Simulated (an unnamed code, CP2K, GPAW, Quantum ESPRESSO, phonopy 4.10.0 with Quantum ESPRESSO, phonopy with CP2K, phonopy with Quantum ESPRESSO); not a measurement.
# HfB2 (P6/mmm): modes at Γ in several programs

Aim: the zone-centre modes of HfB2 (P6/mmm) from the forces on displaced atoms, in more than one program.

Program: Quantum ESPRESSO 7.5. Level of theory: DFT PBE, plane waves, GBRV ultrasoft pseudopotentials (first level). Results are calculated unless marked as measured.

## Step 1: The starting structure

The structure is hexagonal, space group P6/mmm (No. 191). The conventional cell has a = 3.140 Å, b = 3.140 Å, c = 3.480 Å, α = 90.00°, β = 90.00°, γ = 120.00°. Hf has 12 B at 2.51 Å nearest. Nearest to B lie 3 B at 1.81 Å and 6 Hf at 2.51 Å. Farther neighbours are not listed.

## Step 2: A first look

A cheap run with smearing and empty bands tells whether the crystal has a gap, which sets the smearing width and the k meshes later on.

This step: DFT PBE, scalar-relativistic, plane waves, PAW; PAW set soft_1 (unnamed code).

Contents of input.yaml:

```yaml
crystal:
  lattice:
    - [3.14, 0.0, 0.0]
    - [-1.57, 2.71931977, 0.0]
    - [0.0, 0.0, 3.48]
  atoms:
    - { symbol: Hf, position: [0.0, 0.0, 0.0] }
    - { symbol: B, position: [0.33333333, 0.66666667, 0.5] }
    - { symbol: B, position: [0.66666667, 0.33333333, 0.5] }
kpoints:
  mp_grid: { grid: [6, 6, 6] }
hamiltonian:
  xc: pbe
  pseudopotentials: { kind: paw, paw: { folder: soft_1 } }
scf:
  occupations: { method: gaussian, width: 0.1 }
output:
  forces: true
  stress: true
  eigenvalues: true
```

On the command line:

```console
$ dft run input.yaml --threads 4 --pin off --max-ram 9216MiB --backend cpu --events-out ev --progress --plain --runs-dir out
```

Numbers of over 12 decimals in the logs are rounded to 6 here.

The program printed:

```text
Engine: dft, aarch64-unknown-linux-gnu
Pseudopotentials: kind: paw
Pseudopotential: Hf, paw, valence charge 26, recommended cutoff 420 eV (normal), soft_1/Hf.paw
Pseudopotential: B, paw, valence charge 3, recommended cutoff 420 eV (normal), soft_1/B.paw
Functional definition: PBE
  parameter kappa = 0.804
  parameter beta = 0.066725
  exchange = pbe_x(kappa = kappa, mu = beta*pi^2/3)
  correlation = pbe_c(beta = beta)
Crystal: 3 atoms, lattice volume = 29.715 Å³
Basis set: ecut = 420 eV, 563 PW (Γ), exchange–correlation on 48×48×48 points (8 copies of the dense FFT grid, shifted against one another)
Bands: 20, of which v1, the nominal top of the filled ones, is band 16 counted from 1 (15 counted from 0)
Symmetry: 24 space group operations
Space group: P6/mmm (ITA 191), of the structure as read, at distance tolerance 3.1e-5 Å
k-points: 28 of 216
[...]
E_ewald      = -5127.002567
  E_smearing   = -0.005095  (= −TS)
  E_closure    = -0.000000  (closes the sum)
  Σ components = -16037.005174   (vs F -16037.005174, Δ=0.00e0)
--- Forces (eV/Å), atoms counted from 1 ---
  atom   1  Hf    -0.00000000     0.00000000     0.00000000
  atom   2  B      0.00000000    -0.00000000     0.00000000
  atom   3  B      0.00000000     0.00000000     0.00000000
  max |Σ_I F_I| component: 5.55e-17 eV/Å
--- Stress (GPa, compression-positive) ---
        2.367645       0.000000      -0.000000
        0.000000       2.367645      -0.000000
       -0.000000      -0.000000       0.005051
  P = ⅓ Tr σ = 1.5801 GPa (15.801 kbar)
--- Band table (eV; the first three rows and the last of 28) ---
  k-point 0: bands = [... 12 lower, 16.1751, 16.2691, 16.2691, 16.4359, 23.1850, 23.1850, 23.8250, 23.8250]
  k-point 1: bands = [... 12 lower, 14.1420, 16.5517, 16.5517, 18.3363, 21.3684, 21.3684, 22.9603, 22.9603]
  k-point 2: bands = [... 12 lower, 12.0240, 17.3290, 17.3290, 19.9633, 19.9633, 20.2914, 21.2559, 21.2559]
  k-point 27: bands = [... 12 lower, 10.0705, 13.6684, 16.0168, 16.0168, 23.6225, 24.6030, 26.0844, 26.0844]
[key lines of the parts left out:]
SCF converged after 7 iterations
Free energy (F): -16037.005174 eV
Fermi energy:    18.797277 eV
```

Elapsed: 0.41 s, on 4 threads of Arm Neoverse V2, shared host; peak memory 0.29 GiB; 1.1 s of CPU time.

Worked out from the results:

```
pressure          : 1.580 GPa
volume per atom   : 9.905 Å³
gap on the k-mesh : 0 eV
```

No gap opens on this mesh, so smearing is kept; the start stands at 1.6 GPa.

## Step 3: Relaxing the cell, Quantum ESPRESSO PBE

A level has its own equilibrium cell, which is sought here; levels that aren't relaxed below take the first one's cell. Plane waves with GBRV ultrasoft potentials: the basis doesn't move with the atoms and converges with the cutoff.

This step: DFT PBE, plane waves, GBRV ultrasoft pseudopotentials (Quantum ESPRESSO 7.5).

Contents of relax.py:

```python
import os
import numpy as np
from ase.io import read, write
from ase.calculators.espresso import Espresso, EspressoProfile
from ase.constraints import FixSymmetry
from ase.optimize import BFGS
from ase.filters import FrechetCellFilter

def calculator(label):
    return Espresso(profile=EspressoProfile(command='mpirun -n 4 pw.x -nk 4', pseudo_dir=os.path.abspath('pseudo')), directory=label,
                    pseudopotentials={'Hf': 'Hf.upf', 'B': 'B.upf'}, kpts=(15, 15, 12),
                    input_data=dict(ecutwfc=54.0, ecutrho=324.0, occupations='smearing', smearing='fd', degauss=0.00735, conv_thr=1e-10,
                                    mixing_beta=0.7, electron_maxstep=200, tprnfor=True, tstress=True))

atoms = read('POSCAR')
atoms.set_constraint(FixSymmetry(atoms, symprec=1e-3))
atoms.calc = calculator('relax')
opt = BFGS(FrechetCellFilter(atoms), trajectory='relax.traj')
if not opt.run(fmax=0.002, steps=80):
    raise RuntimeError('relaxation not converged')
print('cell', atoms.cell.cellpar().round(4), 'volume per atom', round(atoms.get_volume() / len(atoms), 4))
```

Contents of POSCAR:

```
Hf B 
 1.0000000000000000
     3.1400000000000001    0.0000000000000000    0.0000000000000000
    -1.5700000000000001    2.7193197699999998    0.0000000000000000
     0.0000000000000000    0.0000000000000000    3.4800000000000000
 Hf  B  
   1   2
Direct
  0.0000000000000000  0.0000000000000000  0.0000000000000000
  0.3333333300000000  0.6666666700000000  0.4999999999999999
  0.6666666700000001  0.3333333300000000  0.4999999999999999
```

On the command line:

```console
$ python relax.py
```

The program printed:

```text
[clock times left out]
Step          Energy          fmax
BFGS:    0    -2339.839822        0.129120
BFGS:    1    -2339.840269        0.105013
BFGS:    2    -2339.841015        0.016546
BFGS:    3    -2339.841024        0.014065
BFGS:    4    -2339.841051        0.000650
cell [  3.1449   3.1449   3.4931  90.      90.     120.    ] volume per atom 9.9729
```

The steps of the relaxation:

```csv
step,energy less that of the first step (eV),volume (Å³)
1,0.0000,29.71
2,-0.0004,29.76
3,-0.0012,29.92
4,-0.0012,29.92
5,-0.0012,29.92
```

```csv
"conventional cell, symmetrised",before,after,change
a (Å),3.140,3.145,+0.2 %
b (Å),3.140,3.145,+0.2 %
c (Å),3.480,3.493,+0.4 %
volume (Å³/atom),9.90,9.97,+0.7 %
```

The relaxed structure:

```
CELL_PARAMETERS angstrom
3.14486 0.00000 0.00000
-1.57243 2.72353 0.00000
0.00000 0.00000 3.49307
ATOMIC_POSITIONS crystal
Hf 0.00000 0.00000 0.00000
B 0.33333 0.66667 0.50000
B 0.66667 0.33333 0.50000
```

Worked out from the results:

- volume per atom: 9.973 Å³

The cutoff is raised for this step, since the stress converges more slowly than the forces and a low one would shrink the cell.

## Step 4: Forces on displaced atoms, Quantum ESPRESSO PBE (own cell)

At the zone centre all cells move alike, so single atoms of the unit cell are moved, by 0.02 Å along the few directions that symmetry leaves unlike.

Contents of forces.py:

```python
import os
import numpy as np
from ase.io import read, write
from ase.calculators.espresso import Espresso, EspressoProfile
from glob import glob

def calculator(label):
    return Espresso(profile=EspressoProfile(command='mpirun -n 4 pw.x -nk 4', pseudo_dir=os.path.abspath('pseudo')), directory=label,
                    pseudopotentials={'Hf': 'Hf.upf', 'B': 'B.upf'}, kpts=(15, 15, 12),
                    input_data=dict(ecutwfc=40.0, ecutrho=240.0, occupations='smearing', smearing='fd', degauss=0.00735, conv_thr=1e-10,
                                    mixing_beta=0.7, electron_maxstep=200, tprnfor=True, tstress=False))

forces = []
for name in sorted(glob('POSCAR-*')):
    atoms = read(name, format='vasp')
    atoms.calc = calculator(name.replace('POSCAR', 'disp'))
    forces.append(atoms.get_forces())
    print(name, 'energy', round(atoms.get_potential_energy(), 6), 'eV  largest force', round(float(abs(forces[-1]).max()), 5), 'eV/A', flush=True)
np.save('forces.npy', np.array(forces))
```

Contents of POSCAR:

```
Hf B 
 1.0000000000000000
     3.1448646374917479    0.0000000000000000    0.0000000000000000
    -1.5724323187458742    2.7235326675311935    0.0000000000000000
     0.0000000000000000    0.0000000000000000    3.4930745999999999
 Hf  B  
   1   2
Direct
  0.0000000000000000  0.0000000000000000  0.0000000000000000
  0.3333333333333332  0.6666666666666665  0.5000000000000000
  0.6666666666666666  0.3333333333333333  0.5000000000000000
```

Contents of displace.py:

```python
import phonopy
from phonopy.interface.calculator import read_crystal_structure, write_supercells_with_displacements

cell, info = read_crystal_structure('POSCAR', interface_mode='vasp')
ph = phonopy.Phonopy(cell, supercell_matrix=[1, 1, 1], primitive_matrix='P')
ph.generate_displacements(distance=0.02)
write_supercells_with_displacements('vasp', ph.supercell, ph.supercells_with_displacements)
ph.save('phonopy_disp.yaml')
print(len(ph.supercells_with_displacements), 'displaced supercells of', len(ph.supercell), 'atoms')
```

On the command line:

```console
$ python displace.py
$ python forces.py
```

The program printed:

```text
POSCAR-001 energy -2339.817692 eV  largest force 0.2251 eV/A
POSCAR-002 energy -2339.818066 eV  largest force 0.21588 eV/A
```

The largest force component is 0.23 eV/Å. The forces are taken at 40 Ry, well under the cutoff of the relaxation, so they carry a larger basis error.

## Step 5: Force constants by phonopy, Quantum ESPRESSO PBE (own cell)

Forces over shifts give the constants, symmetry fills in the rest, and the drift of the forces is removed so that the acoustic modes vanish at Γ.

Contents of phonons.py:

```python
import numpy as np
import phonopy

ph = phonopy.load('phonopy_disp.yaml', produce_fc=False, is_nac=False)
f = np.load('forces.npy')
ph.forces = f - f.mean(axis=1, keepdims=True)
ph.produce_force_constants()
ph.symmetrize_force_constants()
ph.run_qpoints([[0, 0, 0]])
print('THz', np.round(ph.qpoints.frequencies[0], 3))
ph.set_irreps([0, 0, 0], degeneracy_tolerance=0.05)
ph.show_irreps()
```

On the command line:

```console
$ python phonons.py
```

The program printed:

```text
THz [ 0.     0.     0.    13.102 13.102 13.853 16.222 23.993 23.993]

-------------------------------
  Irreducible representations
-------------------------------
q-point: [0. 0. 0.]
Point group: 6/mmm
Point group at q-point: 6/mmm

Original rotation matrices:

     1         2         3         4         5         6
 --------  --------  --------  --------  --------  --------
  1  0  0  -1  0  0   1 -1  0  -1  1  0   0 -1  0   0  1  0
  0  1  0   0 -1  0   1  0  0  -1  0  0   1 -1  0  -1  1  0
  0  0  1   0  0 -1   0  0  1   0  0 -1   0  0  1   0  0 -1

     7         8         9        10        11        12
 --------  --------  --------  --------  --------  --------
 -1  0  0   1  0  0  -1  1  0   1 -1  0   0  1  0   0 -1  0
  0 -1  0   0  1  0  -1  0  0   1  0  0  -1  1  0   1 -1  0
  0  0  1   0  0 -1   0  0  1   0  0 -1   0  0  1   0  0 -1

    13        14        15        16        17        18
 --------  --------  --------  --------  --------  --------
  0 -1  0   0  1  0  -1  0  0   1  0  0  -1  1  0   1 -1  0
 -1  0  0   1  0  0  -1  1  0   1 -1  0   0  1  0   0 -1  0
  0  0 -1   0  0  1   0  0 -1   0  0  1   0  0 -1   0  0  1

    19        20        21        22        23        24
 --------  --------  --------  --------  --------  --------
  0  1  0   0 -1  0   1  0  0  -1  0  0   1 -1  0  -1  1  0
  1  0  0  -1  0  0   1 -1  0  -1  1  0   0 -1  0   0  1  0
  0  0 -1   0  0  1   0  0 -1   0  0  1   0  0 -1   0  0  1

Transformation matrix:

 1.000  0.000  0.000
 0.000  1.000  0.000
 0.000  0.000  1.000

Rotation matrices after transformation matrix:

     E         i        C6        S3        C3        S6
 --------  --------  --------  --------  --------  --------
  1  0  0  -1  0  0   1 -1  0  -1  1  0   0 -1  0   0  1  0
  0  1  0   0 -1  0   1  0  0  -1  0  0   1 -1  0  -1  1  0
  0  0  1   0  0 -1   0  0  1   0  0 -1   0  0  1   0  0 -1

    C2        sgh       C3        S6        C6        S3
 --------  --------  --------  --------  --------  --------
 -1  0  0   1  0  0  -1  1  0   1 -1  0   0  1  0   0 -1  0
  0 -1  0   0  1  0  -1  0  0   1  0  0  -1  1  0   1 -1  0
  0  0  1   0  0 -1   0  0  1   0  0 -1   0  0  1   0  0 -1

   C2''       sgv       C2'       sgd      C2''       sgv
 --------  --------  --------  --------  --------  --------
  0 -1  0   0  1  0  -1  0  0   1  0  0  -1  1  0   1 -1  0
 -1  0  0   1  0  0  -1  1  0   1 -1  0   0  1  0   0 -1  0
  0  0 -1   0  0  1   0  0 -1   0  0  1   0  0 -1   0  0  1

    C2'       sgd      C2''       sgv       C2'       sgd
 --------  --------  --------  --------  --------  --------
  0  1  0   0 -1  0   1  0  0  -1  0  0   1 -1  0  -1  1  0
  1  0  0  -1  0  0   1 -1  0  -1  1  0   0 -1  0   0  1  0
  0  0 -1   0  0  1   0  0 -1   0  0  1   0  0 -1   0  0  1

Character table:

  1 (   0.000): Not found. Try adjusting tolerance value in IRREPS.
    ( 3,   0.0) ( 3, 180.0) ( 2,   0.0) ( 2, 180.0) ( 0,   0.0) ( 0,   0.0)
    ( 1, 180.0) ( 1,   0.0) ( 0,   0.0) ( 0,   0.0) ( 2,   0.0) ( 2, 180.0)
    ( 1, 180.0) ( 1,   0.0) ( 1, 180.0) ( 1,   0.0) ( 1, 180.0) ( 1,   0.0)
    ( 1, 180.0) ( 1,   0.0) ( 1, 180.0) ( 1,   0.0) ( 1, 180.0) ( 1,   0.0)

  4 (  13.102): E1u
    ( 2,   0.0) ( 2, 180.0) ( 1,   0.0) ( 1, 180.0) ( 1, 180.0) ( 1,   0.0)
    ( 2, 180.0) ( 2,   0.0) ( 1, 180.0) ( 1,   0.0) ( 1,   0.0) ( 1, 180.0)
    ( 0,   0.0) ( 0,   0.0) ( 0,   0.0) ( 0,   0.0) ( 0,   0.0) ( 0,   0.0)
    ( 0,   0.0) ( 0,   0.0) ( 0,   0.0) ( 0,   0.0) ( 0,   0.0) ( 0,   0.0)

  6 (  13.853): A2u
    ( 1,   0.0) ( 1, 180.0) ( 1,   0.0) ( 1, 180.0) ( 1,   0.0) ( 1, 180.0)
    ( 1,   0.0) ( 1, 180.0) ( 1,   0.0) ( 1, 180.0) ( 1,   0.0) ( 1, 180.0)
    ( 1, 180.0) ( 1,   0.0) ( 1, 180.0) ( 1,   0.0) ( 1, 180.0) ( 1,   0.0)
    ( 1, 180.0) ( 1,   0.0) ( 1, 180.0) ( 1,   0.0) ( 1, 180.0) ( 1,   0.0)

  7 (  16.222): B1g
    ( 1,   0.0) ( 1,   0.0) ( 1, 180.0) ( 1, 180.0) ( 1,   0.0) ( 1,   0.0)
    ( 1, 180.0) ( 1, 180.0) ( 1,   0.0) ( 1,   0.0) ( 1, 180.0) ( 1, 180.0)
    ( 1, 180.0) ( 1, 180.0) ( 1,   0.0) ( 1,   0.0) ( 1, 180.0) ( 1, 180.0)
    ( 1,   0.0) ( 1,   0.0) ( 1, 180.0) ( 1, 180.0) ( 1,   0.0) ( 1,   0.0)

  8 (  23.993): E2g
    ( 2,   0.0) ( 2,   0.0) ( 1, 180.0) ( 1, 180.0) ( 1, 180.0) ( 1, 180.0)
    ( 2,   0.0) ( 2,   0.0) ( 1, 180.0) ( 1, 180.0) ( 1, 180.0) ( 1, 180.0)
    ( 0,   0.0) ( 0,   0.0) ( 0,   0.0) ( 0,   0.0) ( 0,   0.0) ( 0,   0.0)
    ( 0,   0.0) ( 0,   0.0) ( 0,   0.0) ( 0,   0.0) ( 0,   0.0) ( 0,   0.0)
```

Worked out from the results:

| Property | Result |
| --- | --- |
| highest optical zone-centre mode (no LO-TO term) | 800.3 cm⁻¹ |
| lowest optical zone-centre mode | 437.0 cm⁻¹ |

No LO-TO term; unit eigenvectors of the mass-weighted matrix. The modes at Γ (shares of kinetic energy by element, %):

```csv
mode,frequency (cm⁻¹),Hf %,B %
1,0.0,89,11
2,0.0,89,11
3,0.0,89,11
4,437.0,11,89
5,437.0,11,89
6,462.1,11,89
7,541.1,0,100
8,800.3,0,100
9,800.3,0,100
```

Displacements in mode 5 (437.0 cm⁻¹), the largest set to 1:
```
Hf1  0.00 -0.12  0.00
B2   0.00  1.00  0.00
B3   0.00  1.00  0.00
```

Displacements in mode 8 (800.3 cm⁻¹), the largest set to 1:
```
Hf1  0.00  0.00  0.00
B2   0.00  1.00  0.00
B3   0.00 -1.00  0.00
```

The lowest optical mode at Γ lies at 437 cm⁻¹.

## Step 6: Forces on displaced atoms, GPAW PBE dzp

Atomic orbitals (dzp) on a grid make a smaller and less complete basis than plane waves.

This step: DFT PBE, scalar-relativistic, numerical atomic orbitals (dzp), GPAW PAW setups (GPAW 26.7.0).

Contents of forces.py:

```python
import os
import numpy as np
from ase.io import read, write
from gpaw import GPAW, FermiDirac
from glob import glob
from ase.parallel import parprint, world

def calculator(label):
    return GPAW(mode='lcao', basis='dzp', h=0.14, xc='PBE', kpts={'size': (15, 15, 12), 'gamma': True},
                occupations=FermiDirac(0.1), convergence={'density': 1e-7}, maxiter=200, txt=label + '.txt')

forces = []
for name in sorted(glob('POSCAR-*')):
    atoms = read(name, format='vasp')
    atoms.calc = calculator(name.replace('POSCAR', 'disp'))
    forces.append(atoms.get_forces())
    parprint(name, 'energy', round(atoms.get_potential_energy(), 6), 'eV  largest force', round(float(abs(forces[-1]).max()), 5), 'eV/A', flush=True)
if world.rank == 0:
    np.save('forces.npy', np.array(forces))
```

POSCAR is that of step 4.

displace.py is that of step 4.

On the command line:

```console
$ python displace.py
$ mpirun -n 4 gpaw python forces.py
```

The program printed:

```text

```

Hardware: 4 MPI ranks.

The run was cut off at its time limit.

The time allotted to this level ran out, so this level gives no phonons.

## Step 7: Displaced cells, CP2K PBE DZVP-MOLOPT-SR-GTH

Gaussian orbitals (DZVP-MOLOPT-SR-GTH) carry the states and a plane-wave grid the density; both limit the forces.

This step: DFT PBE, Gaussian and plane waves, DZVP-MOLOPT-SR-GTH basis, GTH pseudopotentials (CP2K 2026.2).

Contents of forces.py:

```python
import os
import numpy as np
from ase.io import read, write
from ase.units import Rydberg
from ase.calculators.cp2k import CP2K
from glob import glob

INP = '''&FORCE_EVAL
 &DFT
  &XC
   &XC_FUNCTIONAL PBE
   &END
  &END
  &MGRID
   REL_CUTOFF 60
  &END
  &QS
   EPS_DEFAULT 1E-12
  &END
  &KPOINTS
   SCHEME MONKHORST-PACK 15 15 12
   GAMMA_CENTERED T
  &END
  &SCF
   EPS_SCF 2E-8
   SCF_GUESS ATOMIC
   ADDED_MOS 8
   &DIAGONALIZATION
   &END
   &MIXING
    METHOD BROYDEN_MIXING
    ALPHA 0.2
    NBUFFER 10
   &END
   &SMEAR
    METHOD FERMI_DIRAC
    ELECTRONIC_TEMPERATURE 1160
   &END
  &END
 &END
&END'''

def calculator(label):
    return CP2K(command='mpirun -n 4 cp2k.psmp -s', label=label, xc=None, basis_set='DZVP-MOLOPT-SR-GTH', basis_set_file='BASIS_MOLOPT',
                potential_file='GTH_POTENTIALS', pseudo_potential='GTH-PBE', cutoff=800 * Rydberg, max_scf=200,
                stress_tensor=False, print_level='MEDIUM', inp=INP)

forces = []
for name in sorted(glob('POSCAR-*')):
    atoms = read(name, format='vasp')
    atoms.calc = calculator(name.replace('POSCAR', 'disp'))
    forces.append(atoms.get_forces())
    print(name, 'energy', round(atoms.get_potential_energy(), 6), 'eV  largest force', round(float(abs(forces[-1]).max()), 5), 'eV/A', flush=True)
    atoms.calc.close()
np.save('forces.npy', np.array(forces))
```

POSCAR is that of step 6.

displace.py is that of step 6.

On the command line:

```console
$ python displace.py
$ python forces.py
```

The program printed:

```text
POSCAR-001 energy -1497.423248 eV  largest force 0.21633 eV/A
POSCAR-002 energy -1497.423583 eV  largest force 0.21499 eV/A
```

Numbers from this step:

- net force left over, by displaced cell: 0.00452, 5.00e-5 eV/Å

The largest force component is 0.22 eV/Å.

[end of part 1 of 2]

[Host names and launcher messages were left out of these logs when they were recorded.]

[Logs are printed without paths, hosts, clocks, repeated set-up lines and the standing remarks that a program may print on its own settings, such as how far it seeks lower states.]

[Hosts, paths, dates, database ids (printed as entryN), source tags and the programs' standing remarks are cut or masked in the printed files.]
